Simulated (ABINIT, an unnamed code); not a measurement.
# SrClF (P4/nmm): one start, several treatments of the self-energy, part 2 of 2

Aim: compare treatments of exchange, screening and correlation for the gap of SrClF (P4/nmm).

ABINIT 10.8.3; LDA and many-body steps on it, plane waves. Known limits of the many-body steps: not at the basis limit; no spin-orbit coupling; coarse k mesh.

So far. Step 5 (G0W0, Engel-Farid plasmon pole): Against G0W0 in ABINIT (4×4×2 mesh, 133 bands, screening to 141.5 eV, Godby-Needs plasmon pole), the gap moves by +0.025 eV. Step 6 (G0W0, Hybertsen-Louie plasmon pole): Against G0W0 in ABINIT (4×4×2 mesh, 133 bands, screening to 141.5 eV, Godby-Needs plasmon pole), the gap moves by +0.163 eV.

### 7. One-shot Hartree-Fock

This step: one-shot Hartree-Fock on LDA, plane waves, norm-conserving pseudopotentials.

Contents of run.abi:

```
acell 3*1.0 Angstrom
rprim 
  4.125900000000 0.000000000000 0.000000000000
  0.000000000000 4.125900000000 0.000000000000
  0.000000000000 0.000000000000 6.957900000000
ntypat 3
znucl 38 17 9
natom 6
typat 1 1 2 2 3 3
xred 
  0.500000000000 0.000000000000 0.201500000000
  0.000000000000 0.500000000000 0.798500000000
  0.500000000000 0.000000000000 0.642900000000
  0.000000000000 0.500000000000 0.357100000000
  0.000000000000 0.000000000000 0.000000000000
  0.500000000000 0.500000000000 0.000000000000
pp_dirpath "pseudos"
pseudos "Sr.upf, Cl.upf, F.upf"
ecut 36
ngkpt 4 4 2
nshiftk 1
shiftk 0 0 0
kptopt 1
chksymbreak 0
istwfk *1
occopt 1
irdwfk 1
optdriver 4
nband 28
gwcalctyp 5
ecutsigx 36
symsigma 1
nkptgw 1
kptgw 
  0.0000000000 0.0000000000 0.0000000000
bdgw 
  23 26
ixc_sigma 40
fftgw 31
indata_prefix "in"
outdata_prefix "out"
tmpdata_prefix "tmp"
```

Launch:

```bash
$ OMP_NUM_THREADS=1 mpirun -n 4 abinit run.abi > log
```

Numbers of over 12 decimals in the logs are rounded to 6 here.

Log:

```text
.Version 10.8.3 of ABINIT. v10.8.2 released Aug 2026.

 Symmetries : space group P4/n m m (#129); Bravais tP (primitive tetrag.)
[... echo of the input left out ...]
== DATASET  1 ==================================================================
-   mpi_nproc: 4, omp_nthreads: 1 (-1 if OMP is not activated)

--- !DatasetInfo
iteration_state: {dtset: 1, }
dimensions: {natom: 6, nkpt: 12, mband: 28, nsppol: 1, nspinor: 1, nspden: 1, mpw: 8295, }
cutoff_energies: {ecut:  36.0, pawecutdg:  -1.0, }
[...]
24   2.589 -14.696 -19.172   0.000   1.000   0.000 -19.172  -4.476  -1.887
       25   8.203  -9.633  -4.648   0.000   1.000   0.000  -4.648   4.985  13.188
       26   8.355 -10.055  -5.068   0.000   1.000   0.000  -5.068   4.987  13.342

== END DATASET(S) ==============================================================
================================================================================

 -outvars: echo values of variables after computation  --------
           etotal      0.0000000000E+00
            nband          28
             nkpt          12
          spgroup         129
 [... the other variables as echoed above ...]

 Calculation completed.
```

Numbers from this step:

```
quasiparticle gap on the points computed              : 15.08 eV
starting gap on the mesh                              : 5.614 eV
k of the valence top                                  : 0, 0, 0
k of the conduction bottom                            : 0, 0, 0
least direct quasiparticle gap on the computed points : 15.08 eV
```

Against G0W0 in ABINIT (4×4×2 mesh, 133 bands, screening to 141.5 eV, Godby-Needs plasmon pole), the gap moves by +6.322 eV.

### 8. Screening, 4×4×2 mesh, 133 bands, screening to 141.5 eV

This step: RPA screening on LDA, plane waves, norm-conserving pseudopotentials.

run.abi: that of step 7 with these lines changed.

```diff
@@ -27,14 +27,14 @@
 irdwfk 1
-optdriver 4
-nband 28
-gwcalctyp 5
-ecutsigx 36
-symsigma 1
-nkptgw 1
-kptgw 
-  0.0000000000 0.0000000000 0.0000000000
-bdgw 
-  23 26
-ixc_sigma 40
-fftgw 31
+optdriver 3
+nband 133
+ecuteps 5.2
+inclvkb 2
+awtr 1
+symchi 1
+gwcalctyp 2
+nfreqre 16
+freqremax 40 eV
+nfreqim 8
+spmeth 1
+nomegasf 120
 indata_prefix "in"
```

Log:

```text
.Version 10.8.3 of ABINIT. v10.8.2 released Aug 2026.

 Symmetries : space group P4/n m m (#129); Bravais tP (primitive tetrag.)
[... echo of the input left out ...]
== DATASET  1 ==================================================================
-   mpi_nproc: 4, omp_nthreads: 1 (-1 if OMP is not activated)

--- !DatasetInfo
iteration_state: {dtset: 1, }
dimensions: {natom: 6, nkpt: 12, mband: 133, nsppol: 1, nspinor: 1, nspden: 1, mpw: 8295, }
cutoff_energies: {ecut:  36.0, pawecutdg:  -1.0, }
electrons: {nelect:   4.80000000E+01, charge:   0.00000000E+00, occopt:   1.00000000E+00, tsmear:   1.00000000E-02, }

 SCREENING: Calculation of the susceptibility and dielectric matrices

 Based on a program developped by R.W. Godby, V. Olevano, G. Onida, and L. Reining.
 Incorporated in ABINIT by V. Olevano, G.-M. Rignanese, and M. Torrent.
.Using double precision arithmetic ; gwpc =  8

[... cell and pseudopotentials left out ...]
--------------------------------------------------------------------------------

 ==== K-mesh for the wavefunctions ====
 Number of points in the irreducible wedge :    12
[... list of points left out ...]
 Together with 16 symmetry operations and time-reversal symmetry
 yields    32 points in the full Brillouin Zone.

 ==== Q-mesh for the screening function ====
 Number of points in the irreducible wedge :    12
[... list of points left out ...]
 Together with 16 symmetry operations and time-reversal symmetry
 yields    32 points in the full Brillouin Zone.

 setmesh: FFT mesh size selected  =    30x   30x   50
          total number of points  =        45000

 vcoul_init : cutoff-mode = AUXILIARY_FUNCTION
 q-points for optical limit:   1
     1)      0.000010    0.000020    0.000030

- screening: taking advantage of time-reversal symmetry
- Maximum band index for partially occupied states nbvw = 24
- Remaining bands to be divided among processors   nbcw = 109
- Number of bands treated by each node ~27

 Number of electrons calculated from density =   48.0000; Expected =   48.0000
 average of density, n =  0.060052
 r_s =    1.5841
 omega_plasma =   23.6385 [eV]

 calculating chi0 at frequencies [eV] :
  1    0.000000E+00    0.000000E+00
  2    2.666667E+00    0.000000E+00
  3    5.333333E+00    0.000000E+00
[...]
23    0.000000E+00    6.020318E+01
 24    0.000000E+00    8.476673E+01

--------------------------------------------------------------------------------
  q-point number  1        q = ( 0.000000, 0.000000, 0.000000) [r.l.u.]
--------------------------------------------------------------------------------
[... chi0 elements left out ...]
  [... further frequencies ...]

 No. of calculated frequencies >  15, stop printing
 For q-point:  0.000010 0.000020 0.000030
  dielectric constant =   2.8533
  dielectric constant without local fields =   3.2629

  Average fulfillment of the sum rule on Im[epsilon] for q-point    1 :     60.80  [%]
[... wings left out ...]
  q-point number  2        q = ( 0.250000, 0.000000, 0.000000) [r.l.u.]
--------------------------------------------------------------------------------
[... chi0 elements left out ...]
  [... further frequencies ...]

 No. of calculated frequencies >  15, stop printing
  Average fulfillment of the sum rule on Im[epsilon] for q-point    2 :     68.77  [%]

 [... 10 further q-points ...]
```

Numbers from this step:

* ε∞ with local fields, on this mesh, along the program's q direction: 2.853
* the same without local fields: 3.263
* plasma frequency: 23.64 eV
* plane waves in the screening matrix: 437

### 9. G0W0, contour deformation

This step: G0W0 on LDA, plane waves, norm-conserving pseudopotentials.

run.abi: that of step 8 with these lines changed.

```diff
@@ -27,14 +27,14 @@
 irdwfk 1
-optdriver 3
+optdriver 4
 nband 133
+gwcalctyp 2
+ecutsigx 36
+symsigma 1
+nkptgw 1
+kptgw 
+  0.0000000000 0.0000000000 0.0000000000
+bdgw 
+  23 26
 ecuteps 5.2
-inclvkb 2
-awtr 1
-symchi 1
-gwcalctyp 2
-nfreqre 16
-freqremax 40 eV
-nfreqim 8
-spmeth 1
-nomegasf 120
+irdscr 1
 indata_prefix "in"
```

Log:

```text
.Version 10.8.3 of ABINIT. v10.8.2 released Aug 2026.

 Symmetries : space group P4/n m m (#129); Bravais tP (primitive tetrag.)
[... echo of the input left out ...]
== DATASET  1 ==================================================================
-   mpi_nproc: 4, omp_nthreads: 1 (-1 if OMP is not activated)

--- !DatasetInfo
iteration_state: {dtset: 1, }
dimensions: {natom: 6, nkpt: 12, mband: 133, nsppol: 1, nspinor: 1, nspden: 1, mpw: 8295, }
cutoff_energies: {ecut:  36.0, pawecutdg:  -1.0, }
[...]
24   2.589 -14.696 -19.172   2.606   0.797  -0.255 -16.187  -1.491   1.098
[...]
26   8.355 -10.055  -5.068  -3.328   0.855  -0.170  -8.637   1.418   9.773
       26   0.000   0.000   0.000  -0.000   0.000   0.000  -0.000  -0.000  -0.000

== END DATASET(S) ==============================================================
================================================================================

 -outvars: echo values of variables after computation  --------
           etotal      0.0000000000E+00
            nband         133
             nkpt          12
          spgroup         129
 [... the other variables as echoed above ...]

 Calculation completed.
```

This step gave:

- G0W0 gap on the points computed: 8.675 eV
- starting gap on the mesh: 5.614 eV
- k of the valence top: 0, 0, 0
- k of the conduction bottom: 0, 0, 0
- least direct G0W0 gap on the computed points: 8.675 eV

Against G0W0 in ABINIT (4×4×2 mesh, 133 bands, screening to 141.5 eV, Godby-Needs plasmon pole), the gap moves by −0.078 eV.

### 10. The runs together

```tsv
run	mesh	bands	screening cutoff (eV)	DFT gap (eV)	gap on the mesh (eV)	direct (eV)	ε∞ used
G0W0, Godby-Needs plasmon pole	4×4×2	133	141.5	5.614	8.753	8.753	2.85
G0W0, Engel-Farid plasmon pole	4×4×2	133	141.5	5.614	8.778	8.778	2.85
G0W0, Hybertsen-Louie plasmon pole	4×4×2	133	141.5	5.614	8.916	8.916	2.85
one-shot Hartree-Fock	4×4×2	-	-	5.614	15.075	15.075	-
G0W0, contour deformation	4×4×2	133	141.5	5.614	8.675	8.675	2.85
```

### 11. Outcome

```json
{
  "G0W0, Godby-Needs plasmon pole": "8.753 eV",
  "G0W0, Engel-Farid plasmon pole": "8.778 eV",
  "G0W0, Hybertsen-Louie plasmon pole": "8.916 eV",
  "one-shot Hartree-Fock": "15.075 eV",
  "G0W0, contour deformation": "8.675 eV",
  "known limits": "not at the basis limit; no spin-orbit coupling; coarse k mesh"
}
```

**Reading.** G0W0, Engel-Farid plasmon pole: +0.025 eV against G0W0, Godby-Needs plasmon pole. G0W0, Hybertsen-Louie plasmon pole: +0.163 eV against G0W0, Godby-Needs plasmon pole. One-shot Hartree-Fock: +6.322 eV against G0W0, Godby-Needs plasmon pole. G0W0, contour deformation: −0.078 eV against G0W0, Godby-Needs plasmon pole. Bare exchange alone opens the gap to 15.08 eV; against G0W0, correlation takes back 6.32 eV. Bands and cutoff are finite, so the gap is not at the basis limit. The miss can reach some tenths of an eV and take either sign; the mesh is an error of its own. In the G0W0 runs levels were corrected at 1 k point alone, so a gap called «on the mesh» is the least over those, and an edge elsewhere would be missed. The 4×4×2 mesh is coarse for this cell, which bears on the long-range parts of exchange and screening. The many-body steps are scalar-relativistic: spin-orbit coupling is not in them.

[Paths, hosts, dates, memory and timing lines, banners, echoed tables and standing remarks are left out of the program output.]

[Logs are printed without paths, hosts, clocks, repeated set-up lines and the standing remarks that a program may print on its own settings, such as how far it seeks lower states.]

[Runs of the session that timed out or met a known fault of the program may be left out.]

[Hosts, paths, dates, database ids (printed as entryN), source tags and the programs' standing remarks are cut or masked in the printed files.]

[G0W0 gaps are taken among the corrected bands and points alone; a level outside them can change the order at an edge.]

[Where the unnamed code stands beside ABINIT at settings called matched, ABINIT's density can come from a denser mesh and the files from another edition; pairs whose starting gaps differed by over 0.03 eV were left out, so agreement reads better than it is.]
